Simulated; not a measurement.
# ScS (Fm-3m): from the cell to its phonons, part 2 of 2

Task: relax ScS (Fm-3m), then find its harmonic phonons.

DFT PBEsol, scalar-relativistic, plane waves, PAW; PAW set soft_1.

So far: Starting point; Relaxation. The relaxed cell has a = 5.147 Å (conventional setting).

The database entry behind the starting cell differs from later determinations by our own check (about 0.5 % short, Sc-poor sample), so it need not match the best structure at ambient conditions.

**3. Relaxing to small forces for the phonons**

Phonons need a cell at rest on their own settings, so the relaxation is repeated with tight tolerances on forces and stress on the k mesh and occupations of the first response run.

Input file input.yaml:

```yaml
crystal:
  lattice:
    - [0.0, 2.5736801834, 2.5736801834]
    - [2.5736801834, 0.0, 2.5736801834]
    - [2.5736801834, 2.5736801834, 0.0]
  atoms:
    - { symbol: Sc, position: [0.5, 0.5, 0.5] }
    - { symbol: S, position: [0.0, 0.0, 0.0] }
kpoints:
  mp_grid: { grid: [16, 16, 16] }
hamiltonian:
  xc: pbesol
  pseudopotentials: { kind: paw, paw: { folder: soft_1 }, xc_functional: pbe }
scf:
  occupations: { method: methfessel_paxton, width: 0.2 }
output:
  forces: true
  stress: true
  eigenvalues: true
relax:
  adjacent_minimum: "off"
  f_tol: 0.001
  max_steps: 60
  cell: { stress_tol: 0.01 }
```

Run with:

```sh
> dft run input.yaml --threads 4 --pin off --max-ram 10240MiB --backend cpu --events-out ev --progress --plain --runs-dir out
```

Numbers of over 12 decimals in the logs are rounded to 6 here.

The program printed:

```text
[...]
Crystal: 2 atoms, lattice volume = 34.095 Å³
Basis set: ecut = 420 eV, 645 PW (Γ), exchange–correlation on 50×50×50 points (8 copies of the dense FFT grid, shifted against one another)
Bands: 13, of which v1, the nominal top of the filled ones, is band 9 counted from 1 (8 counted from 0)
Symmetry: 48 space group operations
[...]
k-points: 145 of 4096
[...]
k-point 144: bands = [... 5 lower, 6.6215, 6.6215, 6.9816, 13.2387, 13.2387, 14.4048, 14.8218, 14.8649, ... 4 higher]
--- Relaxed structure (2 steps of the walk, 2 accepted, 1 SCFs on fresh bases) ---
[...]
cell:  # Å, volume = 34.0784 Å³
    - [0, 2.573257, 2.573257]
    - [2.573257, 0.0, 2.573257]
    - [2.573257, 2.573257, 0]
  atoms:
    - { symbol: Sc, position: [0.5, 0.5, 0.5] }
    - { symbol: S, position: [0, 0, 0] }
[key lines of the parts left out:]
SCF converged after 5 iterations
Free energy (F): -3000.282621 eV
Fermi energy:    12.437049 eV
P = ⅓ Tr σ = 0.0037 GPa (0.037 kbar)
```

Elapsed: 4.3 s, on 4 threads of Intel Xeon Platinum 8259CL at 2.50GHz (Skylake/Cascade Lake), shared host; peak memory 0.47 GiB; 15 s of CPU time.

Little changed from the start: no atom moved by 0.005 Å and no cell edge by 0.1 %.

This step gave:

| Item | Value |
| --- | --- |
| pressure | 0.003700 GPa |
| volume per atom | 17.04 Å³ |

The forces vanish by symmetry and the pressure is 0.004 GPa, within the tolerances set. The cell now holds 17.04 Å³/atom.

**4. Zone-centre response**

The zone centre comes first: it holds the modes that light can see, as far as symmetry allows. No field response is asked, since the mesh shows no gap.

input.yaml, the sections that differ from step 3:

```yaml
crystal:
  lattice:
    - [0.0, 2.5732567239, 2.5732567239]
    - [2.5732567239, 0.0, 2.5732567239]
    - [2.5732567239, 2.5732567239, 0.0]
  atoms:
    - { symbol: Sc, position: [0.5, 0.5, 0.5] }
    - { symbol: S, position: [0.0, 0.0, 0.0] }
output:
  eigenvalues: true
phonons:
  method: dfpt
# kpoints, hamiltonian, scf: as in step 3
# relax: removed
```

The program printed:

```text
[...]
Crystal: 2 atoms, lattice volume = 34.078 Å³
Basis set: ecut = 420 eV, 645 PW (Γ), exchange–correlation on 50×50×50 points (8 copies of the dense FFT grid, shifted against one another)
Bands: 13, of which v1, the nominal top of the filled ones, is band 9 counted from 1 (8 counted from 0)
Symmetry: 48 space group operations
k-points: 349 of 4096 (irreducible under 8 space group operations, time reversal used)
[...]
SCF iter   1: F=—  HF=-3000.384438 eV  |F-HF|=—  |Δ(HF+E_count)|=         —  Δρ=3.09e-2  dr2=3.94e-1  ethr=3.10e-3  ⟨swp⟩=6.0  Hψ=59451  notcnv=0
[...]
SCF iter   8: F=-3000.282621 eV  HF=-3000.282621 eV  |F-HF|=0.00e0  |Δ(HF+E_count)|=  1.73e-11  S|Δr|=    0.00e0  Δρ=6.53e-8  dr2=1.88e-12  ethr=1.00e-12  ⟨swp⟩=10.8  Hψ=29442  notcnv=0
SCF 1 converged in 8 iterations: F = -3000.282621 eV  dr2 = 1.88e-12
[...]
DFPT response loops at Γ: preconditioner auto → Kerker (q_TF=auto, 2.430 Å⁻¹) (partly filled bands, converged f_vac=0.000); β = 1.00, the filter's whole step (`scf.mixing.beta` (0.50) is not read by the response loops under this deck's `scf.mixing.preconditioner`; to damp them name `kerker` or `kerker_dos`, under which they read `scf.mixing.beta`, and type it under 1.00, their step now; both keys bind the ground state too); Broyden in place of MSR1
SCF converged after 8 iterations
[...]
Free energy (F): -3000.282621 eV
[...]
Internal energy: -3000.282928 eV  (E = F + TS)
E sigma→0 (E₀):  -3000.282698 eV
Entropy (-TS):   0.000307 eV (0.153 meV/atom)
Fermi energy:    12.437049 eV
[...]
--- Band table (eV; the first three rows and the last of 349) ---
  k-point 0: bands = [... 5 lower, 9.4903, 9.4903, 9.4903, 12.0807, 12.0807, 12.0807, 12.6072, 12.6072, ... 4 higher]
  k-point 1: bands = [... 5 lower, 9.1846, 9.3348, 9.3348, 12.1600, 12.1600, 12.1808, 12.8039, 12.8039, ... 4 higher]
  k-point 2: bands = [... 5 lower, 8.4704, 8.9729, 8.9729, 12.3518, 12.3518, 12.3637, 13.3296, 13.3296, ... 4 higher]
  k-point 348: bands = [... 5 lower, 6.6215, 6.6215, 6.9816, 13.2387, 13.2387, 14.4048, 14.8218, 14.8649, ... 4 higher]
--- Phonons (Γ-DFPT): 2 representative perturbations + reference, on 349 of 4096 k-points (Σ response iterations 6) ---
  k mesh reduced under 8 symmetry operations, with k and −k counted as one. Each operation leaves every solved perturbation unchanged. A smaller set is not used because it would not reduce the number of displacements times k-points to solve
  ASR residual: 4.319e-5 → 0.000e0 eV/Å²; symmetrization residual: 1.537e-6 eV/Å²
  ASR residual per site (eV/Å²): 3.69e-5 4.32e-5
  Γ frequencies (cm⁻¹): 0.00 0.00 0.00 326.14 326.14 326.14
  non-analytic LO–TO correction: not included (Born effective charges unavailable; polar crystals: no LO–TO splitting at Γ)
```

It took 14 s on 4 threads; peak memory 0.85 GiB; 49 s of CPU time.

Numbers from this step:

* sum-rule residual before enforcement: 4.32e-5 eV/Å²
* point group: m-3m
* highest optical mode at the zone centre (no LO-TO term): 326.1 cm⁻¹
* lowest optical zone-centre mode: 326.1 cm⁻¹

Patterns of degenerate modes are one choice out of their space. The modes at Γ (shares of kinetic energy by element, %):

```csv
mode,frequency (cm⁻¹),symmetry,Sc %,S %
1,0.0,acoustic,58,42
2,0.0,acoustic,58,42
3,0.0,acoustic,58,42
4,326.1,T1u,42,58
5,326.1,T1u,42,58
6,326.1,T1u,42,58
```

Displacements in mode 6 (326.1 cm⁻¹), the largest set to 1:
```
Sc1  0.00  0.00 -0.71
S2   0.00  0.00  1.00
```

Before it was imposed, the acoustic sum rule was missed by 4.3e-5 eV/Å². Small misses are needed for a sound result but don't prove that mesh and cutoff are converged. The lowest optical mode is real, 326 cm⁻¹.

**5. Phonons on a q mesh**

Stability and thermal properties need the whole zone. Linear response on a 4×4×4 q mesh gives force constants as far as a supercell of that size would.

Changes to input.yaml since step 4:

```diff
@@ -19 +19,8 @@
   method: dfpt
+  qmesh: [4, 4, 4]
+  temperatures: { t_max: 1000, t_step: 50 }
+  qpath:
+    path:
+      - [[0.0, 0.0, 0.0], [0.5, 0.0, 0.5], [0.625, 0.25, 0.625]]
+      - [[0.375, 0.375, 0.75], [0.0, 0.0, 0.0], [0.5, 0.5, 0.5], [0.5, 0.25, 0.75], [0.5, 0.0, 0.5]]
+    npoints: 10
```

The program printed:

```text
[...]
Crystal: 2 atoms, lattice volume = 34.078 Å³
Basis set: ecut = 420 eV, 645 PW (Γ), exchange–correlation on 50×50×50 points (8 copies of the dense FFT grid, shifted against one another)
Bands: 13, of which v1, the nominal top of the filled ones, is band 9 counted from 1 (8 counted from 0)
Symmetry: 48 space group operations
k-points: 145 of 4096
[...]
SCF iter   1: F=—  HF=-3000.384435 eV  |F-HF|=—  |Δ(HF+E_count)|=         —  Δρ=3.09e-2  dr2=3.94e-1  ethr=3.10e-3  ⟨swp⟩=6.0  Hψ=24646  notcnv=0
[...]
SCF iter   8: F=-3000.282621 eV  HF=-3000.282621 eV  |F-HF|=1.36e-12  |Δ(HF+E_count)|=  1.64e-11  S|Δr|=    0.00e0  Δρ=7.33e-8  dr2=2.29e-12  ethr=1.00e-12  ⟨swp⟩=10.7  Hψ=12055  notcnv=0
SCF 1 converged in 8 iterations: F = -3000.282621 eV  dr2 = 2.29e-12
[...]
phonons: the bands overlap, so this run is a metal and interpolates without the dipole-dipole term. If the crystal is really an insulator or semiconductor, its LO-TO splitting is missing
NSCF: frozen V_eff on 145 k-points
[...]
DFPT response loops at q = (0, 0, 0) (fractional): preconditioner auto → Kerker (q_TF=auto, 2.430 Å⁻¹) (partly filled bands, converged f_vac=0.000); β = 1.00, the filter's whole step (`scf.mixing.beta` (0.50) is not read by the response loops under this deck's `scf.mixing.preconditioner`; to damp them name `kerker` or `kerker_dos`, under which they read `scf.mixing.beta`, and type it under 1.00, their step now; both keys bind the ground state too); Broyden in place of MSR1
[...]
SCF converged after 8 iterations
[...]
Free energy (F): -3000.282621 eV
[...]
Internal energy: -3000.282928 eV  (E = F + TS)
E sigma→0 (E₀):  -3000.282698 eV
Entropy (-TS):   0.000307 eV (0.153 meV/atom)
Fermi energy:    12.437049 eV
[...]
--- Band table (eV; the first three rows and the last of 145) ---
  k-point 0: bands = [... 5 lower, 9.4903, 9.4903, 9.4903, 12.0807, 12.0807, 12.0807, 12.6072, 12.6072, ... 4 higher]
  k-point 1: bands = [... 5 lower, 9.1846, 9.3348, 9.3348, 12.1600, 12.1600, 12.1808, 12.8039, 12.8039, ... 4 higher]
  k-point 2: bands = [... 5 lower, 8.4704, 8.9729, 8.9729, 12.3518, 12.3518, 12.3637, 13.3296, 13.3296, ... 4 higher]
  k-point 144: bands = [... 5 lower, 6.6215, 6.6215, 6.9816, 13.2387, 13.2387, 14.4048, 14.8218, 14.8649, ... 4 higher]
--- Phonons (Γ-DFPT): 2 representative perturbations + reference (Σ response iterations 6) ---
  ASR residual: 5.566e-5 → 0.000e0 eV/Å²; symmetrization residual: 1.622e-6 eV/Å²
  ASR residual per site (eV/Å²): 3.52e-5 5.57e-5
  Γ frequencies (cm⁻¹): 0.00 0.00 0.00 326.14 326.14 326.14
--- Phonons (arbitrary-q DFPT): 8 irreducible q on the 4×4×4 mesh ---
  q = [0.0000, 0.0000, 0.0000] (star 1, of the zone-centre solve; hermiticity 4.43e-7, symmetrization 4.66e-13): -0.00 -0.00 -0.00 326.14 326.14 326.14
  q = [0.0000, 0.0000, 0.2500] (star 8, 2 solved perturbations on 2176 of 4096 k-point pairs; hermiticity 3.76e-8, symmetrization 5.85e-13): 126.43 126.43 158.48 316.67 316.67 320.82
[...]
q = [0.0000, 0.2500, 0.2500] (star 6, 4 solved perturbations in 3616 linear systems a pass and spin channel, the states on 1160 of 4096 k-point pairs; hermiticity 3.86e-7, symmetrization 1.48e-13): 91.29 91.29 182.77 299.84 327.39 327.39
[...]
sum rule: each row above includes the acoustic sum rule's correction from the zone centre's row sums; it moved no ω² by more than (0.69 cm⁻¹)²
  mesh force constants: q→R imaginary residual 4.89e-18; ASR residual 5.566e-5 → 0.000e0 eV/Å²; symmetrization residual 1.243e-14 eV/Å²
  interpolated dispersion: 62 rows × 6 modes
  density of states and harmonic sums: on the 24×24×24 q-mesh, interpolated from the force constants of a 4×4×4 supercell (no non-analytic term)
  largest difference from the sums on the solved wave vectors: F 9.89e-3 eV, S 1.39e-5 and C_V 4.02e-6 eV/K
  zero-point energy: 0.084617 eV/cell   skipped modes (ω ≤ 0): 3   left out of the sums: 3.62e-5 of the cell's modes: C_V's classical limit lies that fraction below 3 k_B per atom; for a crystal, a wire or a layer, F and S can be off by more, and a phonons.interpolated_qmesh denser along its periods is the remedy for the sampling
```

Run time: 6.4 min. Hardware: 4 threads; peak memory 4.8 GiB; 24 min of CPU time.

This step gave:

| Quantity | Value |
| --- | --- |
| sum-rule residual before enforcement | 5.57e-5 eV/Å² |
| lowest frequency on the path | 0 cm⁻¹ |
| highest frequency on the path or at a solved wavevector | 337.8 cm⁻¹ |
| mean frequency | 227.5 cm⁻¹ |
| Debye temperature (second moment) | 455 K |
| logarithmic mean frequency | 207.5 cm⁻¹ |
| lowest mode on the q mesh (acoustic modes at Γ apart) | 87.15 cm⁻¹ |
| zero-point energy per atom | 42.31 meV |
| heat capacity at 300 K | 22.34 J/(mol atoms K) |
| vibrational entropy at 300 K | 26.43 J/(mol atoms K) |
| edges of the widest gap between branches, on path and mesh | 189.5, 283.8 cm⁻¹ |

Frequencies (cm⁻¹) solved at each irreducible wavevector; negative means imaginary. Frequencies by wavevector, by row:

```csv
q in reciprocal lattice units,star,mode 1,mode 2,mode 3,mode 4,mode 5,mode 6
0 0 0,1,0,0,0,326.1,326.1,326.1
0 0 0.25,8,126.4,126.4,158.5,316.7,316.7,320.8
0 0 -0.5,4,87.2,189.5,189.5,283.8,283.8,321.7
0 0.25 0.25,6,91.3,91.3,182.8,299.8,327.4,327.4
0 0.25 -0.5,24,122.5,151.2,157.7,314.1,315.2,324.5
0 0.25 -0.25,12,119.2,152,179.4,286.5,308.3,327.4
0 -0.5 -0.5,3,115.7,115.7,124.2,325.8,325.8,337.8
0.25 -0.5 -0.25,6,128.7,128.7,152.8,293.6,330.3,330.3
```

Interpolated from a 4×4×4 q mesh. The phonon branches at the labelled points (cm⁻¹):

```csv
point,branch 1,branch 2,branch 3,branch 4,branch 5,branch 6
Γ,0,0,0,326,326,326
halfway,91,91,183,300,327,327
X,116,116,124,326,326,338
halfway,119,126,133,323,324,336
U,112,147,152,314,318,332
jump to K,112,147,152,314,318,332
halfway,108,159,168,298,308,330
Γ,0,0,0,326,326,326
halfway,126,126,158,317,317,321
L,87,190,190,284,284,322
halfway,119,150,176,295,314,324
W,129,129,153,294,330,330
halfway,116,136,136,312,329,335
X,116,116,124,326,326,338
```

The phonon branches as a text plot (rows in cm⁻¹):

```
    331 |***********************************          ***********
    317 |  **    *     ******    ***       *************      **
    303 |    ****          * ****            **     **      **
    289 |                   ****               *************
    274 |
    260 |
    246 |
    232 |
    218 |
    204 |
    190 |                                       *****
    176 |    ***            ****               *   *****
    162 |       *          *   ***          ***      *  *
    148 |   *    *      *******            * **       ** *****
    134 |         **   **        ***                    *******
    120 |        ********* *****          * *  *     ****  ******
    106 |  *    *         *     * ***      *    *   *
     91 |      *                 *               ***
     77 |    **                   ***    **
     63 |   *
     49 | **                        **   *
     35 |                            *  *
     21 | *                          *  *
      7 |*                            **
         Γ           X  U|K            Γ         L        W     X
```

Tetrahedra on a 24×24×24 mesh, mean over bins of 5 cm-1. Interpolated from a 4×4×4 q mesh. The phonon density of states by wavenumber; read off at these points:

```csv
wavenumber (cm⁻¹),phonon density of states (1/cm⁻¹/cell)
2,0
18,6.0e-5
32,3.7e-4
52,0.00115
68,0.00208
82,0.00351
98,0.00663
112,0.0213
122,0.0557
132,0.0354
148,0.0375
162,0.0290
178,0.0285
192,0
208,0
228,0
242,0
258,0
272,0
288,0.0182
308,0.0488
322,0.108
328,0.158
338,0.004
```

The partial phonon density of states has structure finer than the step of the table below, so its rows give means over 20 cm⁻¹, whole bins alone (the curve runs from -10 to 358 cm⁻¹). Peaks (cm⁻¹: height): S 121.8: 0.0152, 325.2: 0.0941; Sc 121.8: 0.0387, 170.3: 0.0338, 327.6: 0.0423.

Phonopy on the run's constants, 19x19x19 mesh, Gaussian sigma 2.6 cm-1. Interpolated from a 4×4×4 q mesh. The partial phonon density of states by wavenumber; means over each step; values in 1/cm⁻¹/cell:

```csv
wavenumber (cm⁻¹),S,Sc
0,8.2e-6,1.2e-5
20,7.4e-5,1.0e-4
40,2.7e-4,3.9e-4
60,6.5e-4,9.4e-4
80,0.00132,0.00205
100,0.00252,0.00552
120,0.0119,0.0306
140,0.00934,0.0290
160,0.00398,0.0295
180,0.00106,0.0204
200,4.0e-6,3.2e-4
220,0,0
240,0,0
260,0,0
280,0.00541,1.9e-4
300,0.0389,0.00428
320,0.0650,0.0224
340,0.00976,0.00435
```

Second derivatives of the energy by pair, one row for each kind of neighbour of each atom listed. Each entry sums the pair over the periodic images of the supercell that the q mesh stands for, and in a polar crystal it holds the long-range dipole part too. Force constants by pair, by row:

```csv
atom,neighbour,distance (Å),third of the trace (eV/Å²),along the pair's line (eV/Å²)
Sc1,itself,0,6.299,–
Sc1,S,2.573,-1.149,-3.254
Sc1,Sc,3.639,0.0807,0.3019
Sc1,S,4.457,-0.0545,-0.1152
Sc1,Sc,5.147,0.2421,0.7701
Sc1,S,5.754,-0.0188,-0.0633
Sc1,Sc,6.303,-0.0281,-0.095
Sc1,Sc,7.278,-0.0468,-0.0735
S2,itself,0,9.636,–
S2,Sc,2.573,-1.149,-3.254
S2,S,3.639,-0.1096,-0.3803
S2,Sc,4.457,-0.0545,-0.1152
S2,S,5.147,-0.1331,-0.4181
S2,Sc,5.754,-0.0188,-0.0633
S2,S,6.303,-0.0023,-0.0025
S2,S,7.278,0.006,0.0305
```

Harmonic thermodynamic functions per atom, from the density of states. Interpolated from a 4×4×4 q mesh. Thermodynamic functions, by row:

```csv
T (K),F_vib (meV/atom),S (J/mol-atom/K),C_V (J/mol-atom/K)
0,42.31,0,0
50,42.14,1.432,4.078
100,40.09,6.745,11.79
200,27.16,17.85,19.71
300,4,26.43,22.34
400,-26.94,33.02,23.42
500,-64,38.31,23.95
600,-106,42.71,24.24
700,-152.3,46.46,24.43
800,-202.2,49.73,24.55
900,-255.3,52.62,24.63
1000,-311.2,55.22,24.69
```

Harmonic mean-square displacement, third of the trace. Interpolated from a 4×4×4 q mesh. Mean square displacements, by row:

```csv
T (K),Sc1 U_eq (Å²),S2 U_eq (Å²)
0,0.00242,0.00224
100,0.00331,0.00277
300,0.0078,0.00568
600,0.01516,0.01076
```

Symmetry leaves 8 wavevectors to solve. The lowest mode among them, the acoustic zeros apart, lies at q = (0, 0, -0.5) and is real, 87.2 cm⁻¹.

**6. Another isotope**

An isotope changes the mass and not the force constants, so no new electronic calculation is needed; the shifts show which modes move this element.

The same force constants with the mass of S changed from 32.060 to 33.968 u (phonopy, no LO-TO term). Both lists are sorted by frequency; levels can cross, so a row need not hold one and the same mode. Modes under 3 cm⁻¹ are left out. Isotope shifts, by row:

```csv
q,rank,natural mass (cm⁻¹),changed mass (cm⁻¹)
0 0 0,4,326.1,320.8
0 0 0,5,326.1,320.8
0 0 0,6,326.1,320.8
0 0 0.25,1,126.4,125.3
0 0 0.25,2,126.4,125.3
0 0 0.25,3,158.5,157.3
0 0 0.25,4,316.7,310.5
0 0 0.25,5,316.7,310.5
0 0 0.25,6,320.8,314
0 0 -0.5,1,87.15,87.15
0 0 -0.5,2,189.5,189.5
0 0 -0.5,3,189.5,189.5
0 0 -0.5,4,283.8,275.7
0 0 -0.5,5,283.8,275.7
0 0 -0.5,6,321.7,312.6
0 0.25 0.25,1,91.29,90.21
0 0.25 0.25,2,91.29,90.21
0 0.25 0.25,3,182.8,182.8
0 0.25 0.25,4,299.8,291.3
0 0.25 0.25,5,327.4,321.9
0 0.25 0.25,6,327.4,321.9
```

A mode of this element alone would shift by -2.85 %. The highest zone-centre frequency without the field goes from 326.1 to 320.8 cm⁻¹ (-1.7 %). The product of the frequency ratios over all optical modes at Γ is 0.951; the product rule, (m/m′)^(3k/2) (M′/M)^(3/2) with k = 1 such atoms and M the mass of the cell, gives 0.951.

**7. What came out**

| Property | Result |
| --- | --- |
| space group after relaxation (within 0.01 Å) | Fm-3m |
| volume per atom | 17.0 Å³ |
| electronic character | no gap on this mesh |
| highest optical mode at the zone centre (no LO-TO term) | 326 cm⁻¹ |
| lowest optical zone-centre mode | 326 cm⁻¹ |
| lowest mode on the q mesh (acoustic modes at Γ apart) | 87.2 cm⁻¹ |
| highest frequency on the path or at a solved wavevector | 338 cm⁻¹ |
| zero-point energy per atom | 42.3 meV |
| heat capacity at 300 K | 22.3 J/(mol atoms K) |
| vibrational entropy at 300 K | 26.4 J/(mol atoms K) |
| Debye temperature (second moment) | 455 K |
| imaginary modes on the 4×4×4 q mesh | none |

What this shows: The structure is a minimum as far as tested: no mode is imaginary at the 8 irreducible wavevectors of the 4×4×4 mesh, and the softest away from the acoustic zeros lies at 87 cm⁻¹. The optical modes at Γ form one degenerate level at 326 cm⁻¹. On the path and the mesh, the widest gap between branches runs from 190 to 284 cm⁻¹. With no gap, or one that is small against the smearing, the frequencies hang on the k mesh and the smearing, most of all near Kohn anomalies. The phonon runs are without spin polarisation, although the cell has an odd electron count. The PAW files were made for PBE and serve the other functionals too. These are harmonic frequencies at zero temperature: anharmonic shifts, linewidths and thermal expansion are left out.

[Logs are printed without paths, hosts, clocks, repeated set-up lines and the standing remarks that a program may print on its own settings, such as how far it seeks lower states.]

[Hosts, paths, dates, database ids (printed as entryN), source tags and the programs' standing remarks are cut or masked in the printed files.]
